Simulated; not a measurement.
## Phonon-limited resistivity of ThPb3 (Pm-3m)

Wanted: the electron–phonon coupling λ, α²F(ω) and the phonon-limited resistivity of ThPb3 (Pm-3m), on meshes from cheap to dear.

Program: an electronic-structure code. Level of theory: DFT PBEsol, scalar-relativistic, plane waves, PAW. Results are calculated unless marked as measured.

**1. Starting point**

The structure is cubic, space group Pm-3m (No. 221). Conventional cell: a = 4.855 Å, b = 4.855 Å, c = 4.855 Å, α = 90.00°, β = 90.00°, γ = 90.00°. Nearest to Th lie 12 Pb at 3.43 Å. Nearest to Pb lie 4 Th at 3.43 Å and 8 Pb at 3.43 Å. Farther neighbours are not listed.

**2. Single point at the fixed cell**

The cubic cell is held at the measured volume, so this step is a single point, with the mesh and smearing of its input.

File input.yaml:

```yaml
crystal:
  lattice:
    - [4.855, 0.0, 0.0]
    - [0.0, 4.855, 0.0]
    - [0.0, 0.0, 4.855]
  atoms:
    - { symbol: Th, position: [0.0, 0.0, 0.0] }
    - { symbol: Pb, position: [0.0, 0.5, 0.5] }
    - { symbol: Pb, position: [0.5, 0.0, 0.5] }
    - { symbol: Pb, position: [0.5, 0.5, 0.0] }
kpoints:
  mp_grid: { grid: [6, 6, 6] }
hamiltonian:
  xc: pbesol
scf:
  occupations: { method: gaussian, width: 0.1 }
output:
  forces: true
  stress: true
  eigenvalues: true
```

The run is started by

```bash
$ dft run input.yaml --threads 4 --pin off --max-ram 20480MiB --backend cpu --events-out ev --progress --plain --runs-dir out
```

Numbers of over 12 decimals in the logs are rounded to 6 here.

Output:

```text
Engine: dft, aarch64-unknown-linux-gnu
Pseudopotentials: kind: paw
Pseudopotential: Th, paw, valence charge 12, recommended cutoff 420 eV (normal), Th.paw
Pseudopotential: Pb, paw, valence charge 14, recommended cutoff 420 eV (normal), Pb.paw
Functional definition: PBEsol
  exchange = pbesol_x
  correlation = pbesol_c
Crystal: 4 atoms, lattice volume = 114.437 Å³
Basis set: ecut = 420 eV, 2205 PW (Γ), exchange–correlation on 72×72×72 points (8 copies of the dense FFT grid, shifted against one another)
Bands: 33, of which v1, the nominal top of the filled ones, is band 27 counted from 1 (26 counted from 0)
Symmetry: 48 space group operations
Space group: Pm-3m (ITA 221), of the structure as read, at distance tolerance 4.9e-5 Å
k-points: 20 of 216
Non-local potential: Th, projectors of the file, l = 0: 3, l = 1: 2, l = 2: 2, l = 3: 3
Non-local potential: Pb, projectors of the file, l = 0: 2, l = 1: 2, l = 2: 2, l = 3: 2
PAW form: soft (Blöchl's): semilocal exchange-correlation on the pseudo side does not see the compensation charge
PAW frozen core: Th, regenerated for the run's functional, and the local potential with it (the file was generated under x = pbe(κ = 0.804, μ = 0.219515), c = pbe(β = 0.066725))
PAW frozen core: Pb, regenerated for the run's functional, and the local potential with it (the file was generated under x = pbe(κ = 0.804, μ = 0.219515), c = pbe(β = 0.066725))
PAW one-centre angular grid: Th, 590 points (default); XC on 64 Gauss nodes
PAW one-centre angular grid: Pb, 590 points (default); XC on 64 Gauss nodes
Initial density: superposition of atomic densities (neutral atoms: chi_scale 0, normalization atom), corrected by the library's trained network
Initial wavefunctions: pseudopotential atomic-orbital guess
Functional: x = pbesol(κ = 0.804, μ = 0.123457), c = pbesol(β = 0.046)
SCF iter   1: F=—  HF=-48322.076602 eV  |F-HF|=—  |Δ(HF+E_count)|=         —  Δρ=4.68e-3  dr2=5.66e-2  ethr=1.77e-3  ⟨swp⟩=5.8  Hψ=2683  notcnv=0
preconditioner: auto → Resta (q_TF=auto, 2.407 Å⁻¹)  ε∞=4.0  [insulator: Δε(μ)=0.119 eV  Ē_g=14.518 eV  σ=0.100 eV  W_gap=0.58  n_scr=26 (ndim 8)  ℏωp=25.0 eV  f_vac=0.000  D(μ)=3.99/eV (n_scr^D=26)  ε∞_Penn≈4.0]
SCF iter   2: F=—  HF=-48322.068360 eV  |F-HF|=—  |Δ(HF+E_count)|=   8.24e-3  Δρ=1.63e-3  dr2=1.62e-3  ethr=1.05e-4  ⟨swp⟩=2.4  Hψ=1145  notcnv=0  defer=17
SCF iter   3: F=—  HF=-48322.068371 eV  |F-HF|=—  |Δ(HF+E_count)|=   1.06e-5  Δρ=7.65e-4  dr2=3.34e-4  ethr=2.99e-6  ⟨swp⟩=2.7  Hψ=1158  notcnv=0  defer=17
SCF iter   4: F=—  HF=-48322.068403 eV  |F-HF|=—  |Δ(HF+E_count)|=   3.24e-5  Δρ=1.38e-4  dr2=1.60e-5  ethr=6.19e-7  ⟨swp⟩=2.0  Hψ=1110  notcnv=0  defer=17
SCF iter   5: F=—  HF=-48322.068421 eV  |F-HF|=—  |Δ(HF+E_count)|=   1.75e-5  Δρ=1.73e-5  dr2=3.46e-7  ethr=2.97e-8  ⟨swp⟩=2.0  Hψ=891  notcnv=0  defer=17
SCF iter   6: F=-48322.068421 eV  HF=-48322.068421 eV  |F-HF|=1.24e-10  |Δ(HF+E_count)|=   2.52e-8  Δρ=2.54e-6  dr2=5.31e-9  ethr=1.85e-10  ⟨swp⟩=10.7  Hψ=3217  notcnv=0
SCF 1 converged in 6 iterations: F = -48322.068421 eV  dr2 = 5.31e-9
  greatest PAW one-centre occupation: 0.978 electrons in one spin orbital (limit 2), on the Th atom at site 0 (counted from 0), in its partial waves of l = 0
SCF converged after 6 iterations
Free energy (F): -48322.068421 eV
Harris-Foulkes:  -48322.068421 eV  (|F-HF|=1.24e-10)
Internal energy: -48322.050439 eV  (E = F + TS)
E sigma→0 (E₀):  -48322.059430 eV
Entropy (-TS):   -0.017982 eV (-4.496 meV/atom)
Fermi energy:    13.295361 eV
--- Per-component energies (eV) ---
  E_band       = -43.609159
  E_kinetic    = 1098.813495
  E_local      = -3243.761153  (includes V_loc(G=0)·N_el)
  E_nonlocal   = 1216.947689
  E_hartree    = 1263.350226
  E_xc         = -1042.620287
  E_vxc        = -576.236996  (∫ρ·V_xc dr)
  E_paw        = -42648.444383  (= ΣΔE_a)
  E_vpaw       = -1066.073415  (= ΣTr[D̂ρ^β])
  E_aug_tail   = 0.000141  (compensation charges beyond the density's cutoff)
  E_ewald      = -4966.659845
  E_core_change = 0.323678  (= ΣΔE_core)
  E_smearing   = -0.017982  (= −TS)
  E_closure    = 0.000000  (closes the sum)
  Σ components = -48322.068421   (vs F -48322.068421, Δ=0.00e0)
--- Forces (eV/Å), atoms counted from 1 ---
  atom   1  Th    -0.00000000    -0.00000000     0.00000000
  atom   2  Pb     0.00000000    -0.00000000     0.00000000
  atom   3  Pb    -0.00000000    -0.00000000     0.00000000
  atom   4  Pb    -0.00000000     0.00000000     0.00000000
  max |Σ_I F_I| component: 3.16e-29 eV/Å
--- Stress (GPa, compression-positive) ---
       -0.900939       0.000000       0.000000
        0.000000      -0.900939      -0.000000
       -0.000000      -0.000000      -0.900939
  P = ⅓ Tr σ = -0.9009 GPa (-9.009 kbar)
--- Band table (eV; the first three rows and the last of 20) ---
  k-point 0: bands = [... 23 lower, 10.7512, 10.7512, 13.5613, 13.5613, 13.5613, 14.6151, 14.6151, 14.7197, ... 2 higher]
  k-point 1: bands = [... 23 lower, 10.7371, 11.0360, 12.6056, 13.2217, 13.2217, 14.7099, 14.7293, 14.9252, ... 2 higher]
  k-point 2: bands = [... 23 lower, 10.6450, 11.5402, 11.8206, 13.0312, 13.0312, 14.5660, 14.7514, 14.9069, ... 2 higher]
  k-point 19: bands = [... 23 lower, 10.6347, 10.6347, 10.6347, 14.6874, 14.6874, 14.6874, 14.7737, 14.9136, ... 2 higher]
```

It took 1.5 s on 4 threads of Arm Neoverse V1, shared host; peak memory 0.47 GiB.

This step gave:

| Property | Result |
| --- | --- |
| pressure | -0.9009 GPa |
| volume per atom | 28.61 Å³/atom |
| metallic on mesh | yes |
| gap on the k-mesh | 0 eV |

The run ends at a pressure of -0.90 GPa.

**3. Single point at the fixed cell**

The cubic cell is held at the measured volume, so this step is a single point, with the mesh and smearing of its input.

input.yaml, as its differences from that of step 2:

```diff
@@ -15,3 +15,3 @@
 scf:
-  occupations: { method: gaussian, width: 0.1 }
+  occupations: { method: methfessel_paxton, width: 0.2 }
 output:
@@ -20 +20,5 @@
   eigenvalues: true
+  write_density: true
+  write_potential: true
+  elf: true
+  volumetric_format: npy
```

Output:

```text
[the first part of the log is left out]
Fermi energy:    13.306652 eV
[...]
--- Stress (GPa, compression-positive) ---
       -0.902182      -0.000000       0.000000
        0.000000      -0.902182       0.000000
        0.000000       0.000000      -0.902182
  P = ⅓ Tr σ = -0.9022 GPa (-9.022 kbar)
--- Band table (eV; the first three rows and the last of 20) ---
[...]
```

It took 2 s on 4 threads; peak memory 0.47 GiB; 6.9 s of CPU time.

Numbers from this step:

```yaml
pressure: -0.9022 GPa
```

ELF in the ac plane at fractional y = 0.000, with atoms of Th and Pb within 0.2 Å of it. It is the smooth field of the valence electrons, not physical close to the nuclei.

Ten even steps from '_' (0.01) to '@' (0.80), each cell a mean:
```
..**@@**....::::....--%%@@--
%%@@%%==::::------::::**@@@@
%%##==::--==========::--++##
::::::--==========++==::::::
....--======----========::..
..::======--____..======--::
::::======::______======--::
..::--======::..::======::..
....::==++============--::..
++==--::============--::--++
@@@@##--::--======--::==%%@@
==%%@@++....::::::..--%%@@**
__==@@##......::....--@@%%..
```
Columns run along a (4.9 Å), rows up along c (4.9 Å). Atoms in or near the plane, at fractional coordinates: Th at (0.00, 0.00), Pb at (0.50, 0.50).

Valence density in the ac plane at fractional y = 0.000, with atoms of Th and Pb within 0.2 Å of it. It is the smooth field of the valence electrons, not physical close to the nuclei.

Ten steps, logarithmic in the rise over the least value, from '_' (0.1 e/Å³) to '@' (8.8 e/Å³), each cell a mean:
```
++++++==..__________::++**++
****==--..__________..--++**
====--......::::......::--==
::......::--====--::........
____....--++####**==::..____
____..::==##@@@@%%**--..____
____..::==##@@@@%%**--..____
____..::==**%%%%##++--..____
........::==++++++--::......
----::....::::--::::....::--
++++==::..............--==++
++**++--..__________::==****
==++++==..__________::++**++
```
Columns run along a (4.9 Å), rows up along c (4.9 Å). Atoms in or near the plane, at fractional coordinates: Th at (0.00, 0.00), Pb at (0.50, 0.50).

Electrostatic potential energy in the ac plane at fractional y = 0.000, with atoms of Th and Pb within 0.2 Å of it. With pseudopotentials it is smooth inside the atoms' cores, unlike the true potential.

Ten even steps from '0' (-76 eV) to '9' (16 eV), each cell a mean:
```
00479999998620
24689999999753
67899999999987
99999887899999
99998655579999
99997566558999
99997567558999
99998555569999
99999766789999
88999999999988
46789999999875
02589999998731
00379999998620
```
Columns run along a (4.9 Å; values clipped at the 3rd and 97th percentile), rows up along c (4.9 Å). Atoms in or near the plane, at fractional coordinates: Th at (0.00, 0.00), Pb at (0.50, 0.50).

**4. Phonons by linear response: q 2×2×2, k 4×4×4**

Before any scattering is computed, the phonons show whether the structure is a minimum.

input.yaml, the sections that differ from step 3:

```yaml
kpoints:
  mp_grid: { grid: [4, 4, 4] }
output:
  eigenvalues: true
phonons:
  method: dfpt
  qmesh: [2, 2, 2]
  temperatures: { t_max: 400, t_step: 50 }
  qpath:
    path:
      - [[0.0, 0.0, 0.0], [0.0, 0.5, 0.0], [0.5, 0.5, 0.0], [0.0, 0.0, 0.0], [0.5, 0.5, 0.5], [0.0, 0.5, 0.0]]
      - [[0.5, 0.5, 0.5], [0.5, 0.5, 0.0]]
    npoints: 10
# crystal, hamiltonian, scf: as in step 3
```

Output:

```text
[...]
Crystal: 4 atoms, lattice volume = 114.437 Å³
Basis set: ecut = 420 eV, 2205 PW (Γ), exchange–correlation on 72×72×72 points (8 copies of the dense FFT grid, shifted against one another)
Bands: 33, of which v1, the nominal top of the filled ones, is band 27 counted from 1 (26 counted from 0)
Symmetry: 48 space group operations
k-points: 10 of 64
[...]
SCF iter   1: F=—  HF=-48321.969193 eV  |F-HF|=—  |Δ(HF+E_count)|=         —  Δρ=4.73e-3  dr2=6.38e-2  ethr=1.77e-3  ⟨swp⟩=5.4  Hψ=1259  notcnv=0
[...]
SCF iter  10: F=-48321.960930 eV  HF=-48321.960930 eV  |F-HF|=2.91e-11  |Δ(HF+E_count)|=  1.46e-11  S|Δr|=    0.00e0  Δρ=4.60e-8  dr2=2.30e-12  ethr=1.00e-12  ⟨swp⟩=9.5  Hψ=1808  notcnv=0
SCF 1 converged in 10 iterations: F = -48321.960930 eV  dr2 = 2.30e-12
[...]
iter 1 solved again at ethr=3.10e-7 eV; its pass at ethr=3.10e-3 eV (dr2=1.67e-4 eV) is discarded
SCF iter   1: F=—  HF=-48321.960927 eV  |F-HF|=—  |Δ(HF+E_count)|=         —  Δρ=8.76e-7  dr2=2.39e-9  ethr=3.10e-7  ⟨swp⟩=4.1  Hψ=2365  notcnv=0
eigensolver tolerance schedule: the retry pair's looser diagonalisation over-reported the residual by 70015.14 of it (diagonalisation noise at an unbounded share of the residual, at the tolerance the schedule requests for it); recorded, not acted on — ethr = c·dr2/N_el stays at c = 1.0e-1
[...]
SCF iter   2: F=—  HF=-48321.960930 eV  |F-HF|=—  |Δ(HF+E_count)|=   2.08e-6  S|Δr|=    0.00e0  Δρ=4.88e-7  dr2=7.98e-10  ethr=4.43e-12  ⟨swp⟩=4.4  Hψ=1002  notcnv=0
[...]
SCF iter   7: F=-48321.960930 eV  HF=-48321.960930 eV  |F-HF|=1.46e-11  |Δ(HF+E_count)|=  7.28e-12  S|Δr|=    0.00e0  Δρ=4.99e-8  dr2=8.10e-12  ethr=1.00e-12  ⟨swp⟩=3.2  Hψ=580  notcnv=0
SCF 2 converged in 7 iterations: F = -48321.960930 eV  dr2 = 8.10e-12
phonons: the bands overlap, so this run is a metal and interpolates without the dipole-dipole term. If the crystal is really an insulator or semiconductor, its LO-TO splitting is missing
NSCF: frozen V_eff on 10 k-points
[...]
DFPT response loops at q = (0, 0, 0) (fractional): preconditioner auto → Kerker (q_TF=auto, 2.407 Å⁻¹) (partly filled bands, converged f_vac=0.000); β = 1.00, the filter's whole step (`scf.mixing.beta` (0.50) is not read by the response loops under this deck's `scf.mixing.preconditioner`; to damp them name `kerker` or `kerker_dos`, under which they read `scf.mixing.beta`, and type it under 1.00, their step now; both keys bind the ground state too); Broyden in place of MSR1
[...]
SCF converged after 10 iterations
Stability not checked: this state was not tested for a lower state beside it, because cold or Methfessel-Paxton smearing, or corrected tetrahedra, fill the levels in a way that the test cannot read (fill_not_monotonic; see scf.lower_state_search)
Free energy (F): -48321.960930 eV
[...]
Internal energy: -48321.928195 eV  (E = F + TS)
E sigma→0 (E₀):  -48321.952746 eV
Entropy (-TS):   -0.032734 eV (-8.184 meV/atom)
Fermi energy:    13.220486 eV
[...]
--- Band table (eV; the first three rows and the last of 10) ---
  k-point 0: bands = [... 23 lower, 10.7571, 10.7571, 13.5689, 13.5689, 13.5689, 14.6116, 14.6116, 14.7166, ... 2 higher]
  k-point 1: bands = [... 23 lower, 10.7056, 11.3802, 12.0146, 13.0764, 13.0764, 14.7131, 14.7367, 14.9343, ... 2 higher]
  k-point 2: bands = [... 23 lower, 10.5731, 11.1181, 12.5902, 13.0821, 13.0821, 13.9011, 14.7615, 14.9129, ... 2 higher]
  k-point 9: bands = [... 23 lower, 10.6366, 10.6366, 10.6366, 14.7025, 14.7025, 14.7025, 14.7715, 14.9305, ... 2 higher]
--- Phonons (Γ-DFPT): 3 representative perturbations + reference (Σ response iterations 9) ---
  ASR residual: 1.067e-4 → 0.000e0 eV/Å²; symmetrization residual: 3.776e-5 eV/Å²
  ASR residual per site (eV/Å²): 1.03e-4 1.07e-4 1.07e-4 1.07e-4
  Γ frequencies (cm⁻¹): 0.00 0.00 0.00 66.66 66.66 66.66 70.89 70.89 70.89 97.04 97.04 97.04
--- Phonons (arbitrary-q DFPT): 4 irreducible q on the 2×2×2 mesh ---
  q = [0.0000, 0.0000, 0.0000] (star 1, of the zone-centre solve; hermiticity 1.91e-5, symmetrization 6.36e-12): -0.00 0.00 0.00 66.66 66.66 66.66 70.89 70.89 70.89 97.04 97.04 97.04
  q = [0.0000, 0.0000, -0.5000] (star 3, 7 solved perturbations in 171 linear systems a pass and spin channel, the states on 27 of 64 k-point pairs; hermiticity 5.80e-6, symmetrization 1.23e-11): -41.92 40.21 40.21 41.48 41.48 51.54 53.73 72.16 72.16 85.91 89.16 89.16
[...]
sum rule: each row above includes the acoustic sum rule's correction from the zone centre's row sums; it moved no ω² by more than (0.37 cm⁻¹)²
  mesh force constants: q→R imaginary residual 1.96e-17; ASR residual 1.067e-4 → 0.000e0 eV/Å²; symmetrization residual 2.034e-15 eV/Å²
  interpolated dispersion: 62 rows × 12 modes
  density of states and harmonic sums: on the 14×14×14 q-mesh, interpolated from the force constants of a 2×2×2 supercell (no non-analytic term)
  largest difference from the sums on the solved wave vectors: F 1.18e-2 eV, S 3.83e-5 and C_V 9.54e-6 eV/K
  zero-point energy: 0.042528 eV/cell   skipped modes (ω ≤ 0): 70, of them read as no rigid motion or as one in doubt: 67 (6.461e-1 modes/cell left out, lowest -41.92 cm⁻¹)   left out of the sums: 5.39e-2 of the cell's modes: C_V's classical limit lies that fraction below 3 k_B per atom; for a crystal, a wire or a layer, F and S can be off by more, and a phonons.interpolated_qmesh denser along its periods is the remedy for the sampling
```

The job ended after 77 s (4 threads; peak memory 0.79 GiB; 4.9 min of CPU time).

Numbers from this step:

| Item | Value |
| --- | --- |
| share of imaginary modes in the plain interpolation between solved wavevectors | 0.053 |
| highest frequency, solved or plainly interpolated | 98.3 cm⁻¹ |

Solved on the 2×2×2 mesh alone; all other wavevectors are interpolated. Phonon branches along the path, in cm⁻¹:

```
    point  branch 1  branch 2  branch 3  branch 4  branch 9  branch 10  branch 11  branch 12
        Γ         0         0         0        67        71         97         97         97
  halfway        10        20        20        54        72         90         93         93
        X       -42        40        40        42        72         86         89         89
  halfway       -24        29        39        45        75         79         83         86
        M        20        20        32        52        76         76         82         82
  halfway       -14        32        35        49        72         85         89         89
        Γ         0         0         0        67        71         97         97         97
  halfway         8         8        49        49        68         82         90         90
        R         9         9         9        39        67         98         98         98
  halfway        -8        15        43        44        70         85         86         91
        X       -42        40        40        42        72         86         89         89
jump to R         9         9         9        39        67         98         98         98
  halfway        17        17        30        36        69         89         92         92
        M        20        20        32        52        76         76         82         82
```

Lowest modes at the softest wavevector of the mesh. The modes at q = (0.500, 0.000, 0.000) (shares of kinetic energy by element, %) (negative means imaginary):

```
mode  frequency (cm⁻¹)  Th %  Pb %
   1             -41.9   100     0
   2              40.2    65    35
   3              40.2    65    35
   4              41.5     0   100
   5              41.5     0   100
   6              51.5     0   100
```

Displacements in mode 1 (-41.9 cm⁻¹), the largest set to 1, in the home cell:
```
Th1 1.00 0.00 0.00
Pb2 0.01 0.00 0.00
Pb3 0.00 0.00 0.00
Pb4 0.00 0.00 0.00
```

Displacements in mode 6 (51.5 cm⁻¹), the largest set to 1, in the home cell:
```
Th1  0.00  0.00  0.00
Pb2  0.00  0.00  0.00
Pb3 -1.00  0.00  0.00
Pb4  1.00  0.00  0.00
```

Among the solved wavevectors the lowest mode, translations apart, is -41.9 cm⁻¹, imaginary.

(Part 1 of 3 ends here.)

[Logs are printed without paths, hosts, clocks, repeated set-up lines and the standing remarks that a program may print on its own settings, such as how far it seeks lower states.]

[Hosts, paths, dates, database ids (printed as entryN), source tags and the programs' standing remarks are cut or masked in the printed files.]
